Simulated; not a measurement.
## How ZnH2S2 (model structure) absorbs and reflects light

Aim: the dielectric function of ZnH2S2 (model structure), and the optical constants that follow from it. The structure is a model built here, which may or may not match a known phase. It was built so: All Mg replaced by Zn and O replaced by S in the C2/m structure of MgH2O2.

Method: DFT, PBE, plane-wave PAW, default files, scalar-relativistic, independent-particle optical response without local fields.

Report form: the programs' logs are mostly left out.

### Step 1. Set-up

It takes space group C2/m (No. 12, monoclinic). Conventional cell: a = 6.317 Å, b = 3.647 Å, c = 5.537 Å, α = 90.00°, β = 90.00°, γ = 90.00°. Nearest to Zn lie 6 S at 2.43 Å. S has 1 H at 1.11 Å and 3 Zn at 2.43 Å nearest. Nearest to H lie 1 S at 1.11 Å. All Mg replaced by Zn and O replaced by S in the C2/m structure of MgH2O2. Farther neighbours and most contacts between anions are not listed.

### Step 2. Relaxation

Spectra hang on bond lengths, so the cell is first brought to its minimum.

This step: DFT, PBE, plane-wave PAW, default files, scalar-relativistic, relaxation.

Contents of input.yaml:

```yaml
crystal:
  lattice:
    - [3.15837862, -1.82349075, 0.0]
    - [3.15837862, 1.82349075, 0.0]
    - [0.0, 0.0, 5.53650716]
  atoms:
    - { symbol: Zn, position: [0.0, 0.0, 0.0] }
    - { symbol: S, position: [0.6667, 0.6667, 0.2187] }
    - { symbol: S, position: [0.3333, 0.3333, 0.7813] }
    - { symbol: H, position: [0.6384, 0.6384, 0.4161] }
    - { symbol: H, position: [0.3616, 0.3616, 0.5839] }
kpoints:
  mp_grid: { grid: [7, 7, 4] }
scf:
  occupations: { method: fermi_dirac, width: 0.05 }
hamiltonian:
  xc: pbe
  pseudopotentials: { kind: paw }
output:
  forces: true
  stress: true
relax:
  f_tol: 0.02
  max_steps: 50
  cell: {}
```

Started as:

```bash
$ dft run input.yaml --threads 2 --pin off --max-ram 5120MiB --backend cpu --events-out ev --progress --plain --runs-dir out
```

Run time: 15 s. Hardware: 2 threads of Intel Xeon Platinum 8559C (Emerald Rapids), shared host; peak memory 0.46 GiB; 29 s of CPU time.

Step by step:

```tsv
step	energy less that of the first step (eV)	largest force component (eV/Å)	pressure (GPa)	volume (Å³)
1	0.0000	11.6089	31.48	63.77
2	-2.1886	3.9779	11.58	71.27
3	-2.6553	0.2829	0.85	76.92
4	-2.7029	0.1462	-0.24	80.39
5	-2.7079	0.0664	0.16	80.60
6	-2.7084	0.0286	0.06	80.72
7	-2.7088	0.0026	0.00	80.93
8*	-2.7267	0.0047	0.13	80.93
9	-2.7269	0.0162	0.01	81.64
10	-2.7269	0.0078	-0.02	82.43
11	-2.7269	0.0030	0.00	82.79
12*	-2.7278	0.0030	0.00	82.79
```

Relaxation steps marked * repeat the geometry before them on a plane-wave basis chosen anew for their cell, so energy and pressure can jump there.

Forces are held to the 4 operations that the run works with; a distortion that breaks them can't arise in this run.

```tsv
cell as run	before	after	change
a (Å)	3.647	3.905	+7.1 %
b (Å)	3.647	3.905	+7.1 %
c (Å)	5.537	6.277	+13.4 %
α (°)	90.00	90.13	+0.1 %
β (°)	90.00	90.13	+0.1 %
γ (°)	60.00	59.90	-0.2 %
volume (Å³/atom)	12.75	16.56	+29.8 %
```

The atoms that moved most (Å, as changes of fractional coordinates times the final cell):

```tsv
atom	dx	dy	dz	length
H5	-0.192	0.000	0.056	0.200
H4	0.192	0.000	-0.056	0.200
S3	-0.003	0.000	0.174	0.174
S2	0.003	0.000	-0.174	0.174
```

Final coordinates:

```xyz
5
Lattice="3.3834 -1.9493 -0.0045 3.3834 1.9493 -0.0045 -0.0080 0.0000 6.2767" Properties=species:S:1:pos:R:3 pbc="T T T"
Zn    0.0000    0.0000    0.0000
S     4.5129    0.0000    1.1930
S     2.2458    0.0000    5.0746
H     4.5088    0.0000    2.5498
H     2.2499    0.0000    3.7179
```

The relaxation ends with a largest force component of 0.0030 eV/Å and a pressure of 0.00 GPa.

### Step 3. Ground state and bands

The self-consistent density comes first; it also tells whether there is a gap, which decides the occupations and the need for a Drude term.

This step: DFT, PBE, plane-wave PAW, default files, scalar-relativistic, ground state.

Contents of input.yaml:

```yaml
crystal:
  lattice:
    - [3.3833588241, -1.9492828692, -0.0045388384]
    - [3.3833588241, 1.9492828692, -0.0045388384]
    - [-0.0079563961, 0.0, 6.2767152322]
  atoms:
    - { symbol: Zn, position: [0.0, 0.0, 0.0] }
    - { symbol: S, position: [0.6671533271, 0.6671533271, 0.1910309044] }
    - { symbol: S, position: [0.3328466729, 0.3328466729, 0.8089690956] }
    - { symbol: H, position: [0.6668062297, 0.6668062297, 0.4071887806] }
    - { symbol: H, position: [0.3331937703, 0.3331937703, 0.5928112194] }
kpoints:
  mp_grid: { grid: [7, 7, 4] }
  band_path:
    path:
      - [[0.0, 0.0, 0.0], [0.5, 0.5, -1.0], [0.21154723, 0.21154723, -1.4961836], [0.5, 0.5, -0.5], [0.66724914, 0.33275086, -0.5]]
      - [[0.33275086, -0.33275086, 0.5], [0.0, 0.0, 0.5], [0.78845277, 0.78845277, 0.4961836]]
      - [[0.5, 0.5, -1.0], [0.57103592, 0.42896408, -1.0]]
      - [[0.42896408, -0.42896408, 0.0], [0.0, 0.0, 0.0], [0.5, 0.0, -0.5]]
      - [[0.5, 0.0, 0.0], [0.0, 0.0, 0.0]]
    npoints: 7
scf:
  occupations: { method: fermi_dirac, width: 0.05 }
  n_extra_bands: 9
hamiltonian:
  xc: pbe
  pseudopotentials: { kind: paw }
output:
  forces: true
  stress: true
  populations: true
  write_bands: true
  write_density: true
  write_potential: true
  elf: true
  volumetric_format: npy
```

Run time: 2.7 s. Hardware: 2 threads; peak memory 0.45 GiB.

Numbers from this step:

```
free energy                  : -5156.1769 eV
Fermi energy                 : 4.283 eV
gap by band count            : 2.232 eV
electrons                    : 26
symmetry operations          : 4
pressure                     : -6.13e-4 GPa
gap on the k-mesh            : 2.232 eV
volume                       : 82.79 Å³
gap on the path              : 2.231 eV
least direct gap on the path : 2.649 eV
```

There is a gap, 2.23 eV on the path, so no carriers' term is needed. The cell is left with a pressure of 0.0 GPa after its relaxation.

The electronic bands at the labelled points (eV, zero at the Fermi level; v1 is the highest filled band, c1 the lowest empty one):

```tsv
point	v4	v3	v2	v1	c1	c2	c3	c4
Γ	-1.75	-1.74	-1.61	-1.61	1.04	2.22	4.22	5.45
0.43 of the way	-3.47	-2.56	-2.33	-1.32	2.40	3.61	4.13	4.37
Y	-4.22	-3.77	-3.37	-1.19	1.81	3.47	4.59	5.60
0.43 of the way	-4.27	-3.39	-3.18	-1.25	1.88	3.42	4.75	5.37
F	-3.44	-2.55	-2.29	-1.31	2.49	3.61	3.95	4.32
0.43 of the way	-4.31	-3.22	-3.09	-1.20	2.13	3.26	4.81	5.47
L	-4.00	-3.52	-3.30	-1.35	1.95	3.12	3.68	4.96
0.43 of the way	-4.73	-3.43	-2.92	-1.73	2.44	3.21	3.73	5.58
I	-5.79	-3.24	-2.51	-2.49	3.31	3.33	3.44	6.08
jump to I1	-5.79	-3.24	-2.51	-2.49	3.31	3.33	3.44	6.08
0.57 of the way	-3.65	-3.19	-1.81	-1.72	2.59	3.54	4.25	4.30
Z	-1.79	-1.78	-1.56	-1.55	2.40	2.57	3.97	4.27
0.43 of the way	-4.11	-3.04	-3.01	-1.32	2.15	3.30	3.91	4.91
F1	-3.44	-2.55	-2.29	-1.31	2.49	3.61	3.95	4.32
jump to Y	-4.22	-3.77	-3.37	-1.19	1.81	3.47	4.59	5.60
0.43 of the way	-4.34	-3.74	-3.34	-1.30	1.92	3.57	4.55	5.58
X1	-4.75	-3.61	-3.25	-1.72	2.30	3.89	4.46	5.52
jump to X	-4.75	-3.61	-3.25	-1.72	2.30	3.89	4.46	5.52
0.57 of the way	-4.52	-3.67	-2.14	-1.85	2.86	3.40	4.13	5.50
Γ	-1.75	-1.74	-1.61	-1.61	1.04	2.22	4.22	5.45
0.43 of the way	-3.56	-2.62	-2.32	-1.24	2.61	2.93	3.84	5.02
N	-3.98	-3.53	-3.31	-1.36	1.94	3.14	3.66	4.96
jump to M	-4.22	-3.78	-3.38	-1.20	1.80	3.48	4.57	5.61
0.43 of the way	-4.18	-2.93	-2.90	-1.20	2.40	3.02	4.47	5.52
Γ	-1.75	-1.74	-1.61	-1.61	1.04	2.22	4.22	5.45
```

Valence density in the ac plane of the cell as run, not the conventional one, at fractional y = 0.333, with atoms of S and H within 0.2 Å of it. It is the smooth field of the valence electrons, not physical close to the nuclei.

Ten even steps from '0' (0.0 e/Å³) to '9' (1.4 e/Å³), each cell a mean:
```
11223322111111
12456653211000
13676686310000
14773377410000
13673366310000
12577775210000
01369963100000
00259952100000
00149941000000
00024420000000
00001100000000
00000000000000
00000000000000
00000000000000
00000000000000
00000000001111
10000000011221
10000000012222
10000000012222
10000000011221
10000000011111
10011110011111
```
Atoms in or near the plane, at fractional coordinates: S at (0.33, 0.81), H at (0.33, 0.59).

Electrostatic potential energy in the ac plane of the cell as run, not the conventional one, at fractional y = 0.333, with atoms of S and H within 0.2 Å of it. With pseudopotentials it is smooth inside the atoms' cores, unlike the true potential.

Ten even steps from '_' (-33 eV) to '@' (8 eV), each cell a mean:
```
@@@@%%##****##%%@@@@%%%%%%%%
@@%%##==::::==##%%@@@@%%%%@@
@@%%==________==%%@@@@@@@@@@
@@##::__....__--##@@@@@@@@@@
@@##--__....__--##@@@@@@@@@@
@@%%++..______++%%@@@@@@@@@@
@@@@##++----++##@@@@@@@@@@@@
@@@@%%##----**%%@@@@@@@@@@@@
@@@@%%++____++@@@@@@@@@@@@@@
@@@@@@##::--##@@@@@@@@@@@@@@
@@@@@@%%####%%@@@@@@@@@@@@@@
@@@@@@@@@@@@@@@@@@@@@@@@@@@@
@@@@@@@@@@@@@@@@@@@@@@@@@@@@
@@@@@@@@@@@@@@@@@@@@@@@@@@@@
@@@@@@@@@@@@@@@@@@@@@@@@@@@@
@@@@@@@@@@@@@@@@@@@@@@@@@@@@
@@@@@@@@@@@@@@@@@@@@@@@@@@@@
@@@@@@@@@@@@@@@@@@@@@@%%%%@@
@@@@@@@@@@@@@@@@@@@@@@%%%%@@
@@@@@@@@@@@@@@@@@@@@%%%%%%%%
@@@@@@@@@@@@@@@@@@@@%%%%%%%%
@@@@@@@@@@@@@@@@@@@@%%%%%%%%
```
Atoms in or near the plane, at fractional coordinates: S at (0.33, 0.81), H at (0.33, 0.59).

### Step 4. Spectrum

With the density converged, the vertical transitions are summed over the zone.

This step: DFT, PBE, plane-wave PAW, default files, scalar-relativistic, independent-particle optical response without local fields.

input.yaml, the sections that differ from step 3:

```yaml
kpoints:
  mp_grid: { grid: [7, 7, 4] }
scf:
  occupations: { method: fixed }
output:
  optics:
    e_range: [0, 20]
    de: 0.05
    sigma: 0.2
    nscf_kmesh: { grid: [8, 8, 4] }
    bands: auto
# crystal, hamiltonian: as in step 3
```

The job ended after 36 s (2 threads; peak memory 1.2 GiB; 70 s of CPU time).

Numbers from this step:

```
electronic dielectric constant ε∞, mean over x, y and z (by symmetry where fewer were run)                                                          : 5.050
absorption onset, first axis (α over 10⁴ cm⁻¹, or the direct gap if that lies higher)                                                               : 2.649 eV
main peak of Im epsilon, first axis                                                                                                                 : 5.145 eV
photocurrent from vertical transitions in a film 500 nm thick on a perfect mirror (two passes), AM1.5G, no front reflection, all carriers collected : 4.324 mA/cm²
least direct gap on the mesh                                                                                                                        : 2.649 eV
bands summed                                                                                                                                        : 71
spectra valid up to                                                                                                                                 : 39.00 eV
program's estimate of the k-sum error in Im epsilon                                                                                                 : 0.12 %
electrons in the f-sum                                                                                                                              : 16.49
```

The Im ε by photon energy; read off at these points:

```tsv
photon energy (eV)	E ∥ x or y	E ∥ z
2.00	0	0
2.50	0.0599	9.6e-5
3.00	1.14	0.0189
3.50	1.83	0.153
4.00	3.45	0.440
4.50	5.67	1.19
5.00	9.60	4.76
5.15	11.3	6.91
5.50	6.05	8.27
6.00	4.60	9.00
6.10	4.82	9.23
6.50	5.94	5.52
7.00	6.43	6.13
7.50	4.53	9.12
7.65	4.24	9.47
8.00	3.70	8.07
8.50	3.59	5.04
9.00	3.90	4.29
9.50	3.18	4.33
10.00	2.91	4.29
10.50	2.25	3.79
11.00	2.04	3.57
11.50	1.82	2.58
12.00	1.65	1.82
12.50	1.79	1.13
13.00	2.20	0.916
13.50	1.35	0.766
14.00	0.918	0.630
14.50	0.872	0.520
15.00	0.762	0.453
15.50	0.663	0.427
16.00	0.604	0.429
16.50	0.668	0.352
17.00	0.529	0.303
17.50	0.493	0.268
18.00	0.441	0.247
18.50	0.381	0.278
19.00	0.331	0.195
19.50	0.314	0.152
20.00	0.294	0.132
```

Re ε against photon energy:

```tsv
photon energy (eV)	E ∥ x or y	E ∥ z
0	5.15	4.84
1	5.30	4.93
2	5.85	5.22
3	7.40	5.91
4	8.64	7.43
5	7.41	11.4
6	2.67	4.95
7	0.735	5.06
8	-0.0777	-1.17
9	0.0774	-0.958
10	-0.710	-1.12
11	-0.425	-2.04
12	-0.208	-2.25
13	-0.676	-1.29
14	-0.633	-0.847
15	-0.307	-0.477
16	-0.0370	-0.235
17	-0.0534	-0.0975
18	0.0753	0.0843
19	0.190	0.125
20	0.253	0.275
```

The reflectivity at normal incidence has structure finer than the step of the table below, so its rows give means over 1 eV, whole bins alone (the curve runs from 0 to 20 eV). Peaks (eV: height): E ∥ x or y 5.2: 40.2, 7.2: 33.8, 10.2: 30.9, 13.9: 37.1, 16.9: 22.2; E ∥ z 6.2: 35.7, 8.2: 42.8, 12.6: 58.3.

The reflectivity at normal incidence by photon energy; means over each step:

```tsv
photon energy (eV)	E ∥ x or y (%)	E ∥ z (%)
1	15.6	14.4
2	17.4	15.3
3	21.5	17.5
4	26.0	21.7
5	34.4	30.6
6	25.1	33.5
7	31.3	27.9
8	27.1	40.9
9	27.1	33.9
10	29.7	34.8
11	26.4	42.2
12	21.4	53.3
13	28.1	55.1
14	34.1	52.0
15	27.3	46.3
16	20.5	36.7
17	19.7	32.8
18	16.6	21.7
19	12.8	18.1
```

The loss function −Im 1/ε at q → 0 has structure finer than the step of the table below, so its rows give means over 0.5 eV, whole bins alone (the curve runs from 0 to 20 eV). Peaks (eV: height): E ∥ x or y 18.65: 2.43; E ∥ z 17.80: 3.98, 18.85: 3.77.

The loss function −Im 1/ε at q → 0 by energy loss; means over each step:

```tsv
energy loss (eV)	E ∥ x or y	E ∥ z
2.0	0	0
2.5	0.00263	1.3e-5
3.0	0.0197	6.9e-4
3.5	0.0298	0.00361
4.0	0.0404	0.00801
4.5	0.0594	0.0148
5.0	0.0706	0.0330
5.5	0.158	0.0682
6.0	0.165	0.0883
6.5	0.143	0.151
7.0	0.157	0.103
7.5	0.217	0.101
8.0	0.268	0.122
8.5	0.278	0.178
9.0	0.262	0.227
9.5	0.301	0.233
10.0	0.329	0.218
10.5	0.408	0.231
11.0	0.473	0.214
11.5	0.528	0.232
12.0	0.595	0.222
12.5	0.544	0.264
13.0	0.426	0.365
13.5	0.528	0.458
14.0	0.755	0.569
14.5	0.997	0.760
15.0	1.15	1.05
15.5	1.43	1.50
16.0	1.62	1.78
16.5	1.52	2.19
17.0	1.85	3.00
17.5	2.00	3.73
18.0	2.18	3.61
18.5	2.37	3.31
19.0	2.27	3.57
19.5	1.94	2.49
```

Refractive index n and extinction k against photon energy:

```tsv
photon energy (eV)	n, E ∥ x or y	k, E ∥ x or y	n, E ∥ z	k, E ∥ z
0	2.27	0	2.20	0
1	2.30	0	2.22	0
2	2.42	0	2.29	0
3	2.73	0.209	2.43	0.00389
4	3.00	0.576	2.73	0.0807
5	3.12	1.54	3.44	0.691
6	2.00	1.15	2.76	1.63
7	1.90	1.69	2.55	1.20
8	1.35	1.38	1.87	2.16
9	1.41	1.38	1.31	1.64
10	1.07	1.36	1.29	1.67
11	0.910	1.12	1.02	1.75
12	0.852	0.966	0.568	1.60
13	0.900	1.22	0.383	1.20
14	0.491	0.935	0.323	0.975
15	0.507	0.751	0.301	0.754
16	0.533	0.567	0.357	0.602
17	0.489	0.541	0.332	0.456
18	0.511	0.431	0.415	0.297
19	0.535	0.310	0.422	0.231
20	0.566	0.259	0.538	0.122
```

Optical constants at common wavelengths, from n + ik = √ε:

```tsv
wavelength (nm)	n xy	k xy	R (%) xy	1/α xy	n z	k z	R (%) z	1/α z
800	2.35	0.000	16.3	over 1 mm	2.25	0.000	14.8	over 1 mm
633	2.41	0.000	17.1	over 1 mm	2.28	0.000	15.2	over 1 mm
532	2.50	0.001	18.4	47 µm	2.32	0.000	15.8	over 1 mm
450	2.68	0.095	20.9	376 nm	2.38	0.000	16.7	72 µm
405	2.73	0.233	21.8	138 nm	2.45	0.006	17.6	5.6 µm
308	3.00	0.599	26.6	41 nm	2.74	0.084	21.6	290 nm
248	3.12	1.534	35.5	13 nm	3.44	0.690	31.9	29 nm
```

Rows near the edge hang on the gap, which this functional as a rule makes too small, and phonon-assisted absorption is left out.

Through 1 µm of it, D65 light comes out yellow-green (x = 0.369, y = 0.418; 68 % transmitted). A larger true gap would move the edge to shorter wavelengths and change the colour.

The f-sum over the summed bands holds 16.5 of the cell's 26 electrons outside the frozen cores, 4 of which lie in bands more than 12 eV below the Fermi level, whose transitions come at higher energies. Up to 20 eV the strength has a mean oscillator energy of 7.4 eV, well above the main peak, so higher transitions carry much of it.

### Step 5. Static response with local fields

Perturbation theory gives the static response with local fields and the functional's kernel, and it needs no empty bands.

This step: DFT, PBE, plane-wave PAW, default files, scalar-relativistic, static field response by perturbation theory with local fields.

input.yaml, as its differences from that of step 4:

```diff
@@ -18,8 +18,2 @@
   pseudopotentials: { kind: paw }
-output:
-  optics:
-    e_range: [0, 20]
-    de: 0.05
-    sigma: 0.2
-    nscf_kmesh: { grid: [8, 8, 4] }
-    bands: auto
+dielectric: {}
```

The job ended after 44 s (2 threads; peak memory 0.92 GiB).

Numbers from this step:

| Quantity | Value |
| --- | --- |
| electronic dielectric constant ε∞, mean over x, y and z (by symmetry where fewer were run) | 4.516 |

ε∞ with local fields:

```
4.91 0.00 0.00
0.00 4.91 0.00
0.00 0.00 3.73
```

Diagonal elements. Born, by row:

```tsv
atom	Z*xx (e)	Z*yy (e)	Z*zz (e)
Zn1	2.797	2.797	1.377
S2	-1.323	-1.328	-0.765
S3	-1.323	-1.328	-0.765
H4	-0.075	-0.071	0.076
H5	-0.075	-0.071	0.076
```

The principal values of the ε∞ with local fields are 3.73, 4.91 and 4.91.

### Step 6. Summary of results

```yaml
gap_on_the_path: 2.23 eV
least_direct_gap_on_the_path: 2.65 eV
electronic_dielectric_constant_eps_infinity_mean_over_x_y_and_z_by_symmetry_where_fewer_were_run_independent_particles: 5.05
absorption_onset_first_axis_alpha_over_1e4_cm_minus1_or_the_direct_gap_if_that_lies_higher: 2.65 eV
main_peak_of_im_epsilon_first_axis: 5.14 eV
photocurrent_from_vertical_transitions_in_a_film_500_nm_thick_on_a_perfect_mirror_two_passes_am1p5g_no_front_reflection_all_carriers_collected: 4.32 mA/cm²
electronic_dielectric_constant_eps_infinity_mean_over_x_y_and_z_by_symmetry_where_fewer_were_run_static_response_with_local_fields: 4.52
```

At this level (PBE, independent particles) ZnH2S2 has a mean ε∞ = 5.05 (4.52 with local fields) and n = 2.29 at 1550 nm (E ∥ x); absorption sets in near 2.6 eV, and Im ε peaks at 5.1 eV (E ∥ x). The cell grew by 29.8 % in volume. The gap is indirect (2.23 eV), so absorption without phonons can begin only at the direct gap of 2.65 eV. Absorption passes 10⁴ cm⁻¹ from the direct gap on, 2.65 eV, inside the visible range. Distinct maxima of Im ε, read by a parabola through the highest points, lie at 5.14 eV (11), 6.94 eV (6.5) and 12.85 eV (2.3) for E ∥ x or y. The static values by axis are 5.15 (xy), 4.84 (z). The f-sum over the summed bands holds 16.5 of the cell's 26 electrons outside the frozen cores, 4 of which lie in bands more than 12 eV below the Fermi level, whose transitions come at higher energies. Up to 20 eV the strength has a mean oscillator energy of 7.4 eV, well above the main peak, so higher transitions carry much of it. Through 1 µm of it, D65 light comes out yellow-green (x = 0.369, y = 0.418; 68 % transmitted). A larger true gap would move the edge to shorter wavelengths and change the colour. In the base spectrum excitons and phonon-assisted transitions are missing, and so are local fields; PBE gaps are as a rule too small, which pulls the onset down and ε∞ up. In the base run ε includes the program's bounded estimate of what the bands above those summed add. The cell grew by 30 % in the relaxation, which can come from the guessed start or, where layers or molecules are weakly bound, from the missing dispersion term; a larger cell lowers ε.

[Logs are printed without paths, hosts, clocks, repeated set-up lines and the standing remarks that a program may print on its own settings, such as how far it seeks lower states.]

[Hosts, paths, dates, database ids (printed as entryN), source tags and the programs' standing remarks are cut or masked in the printed files.]
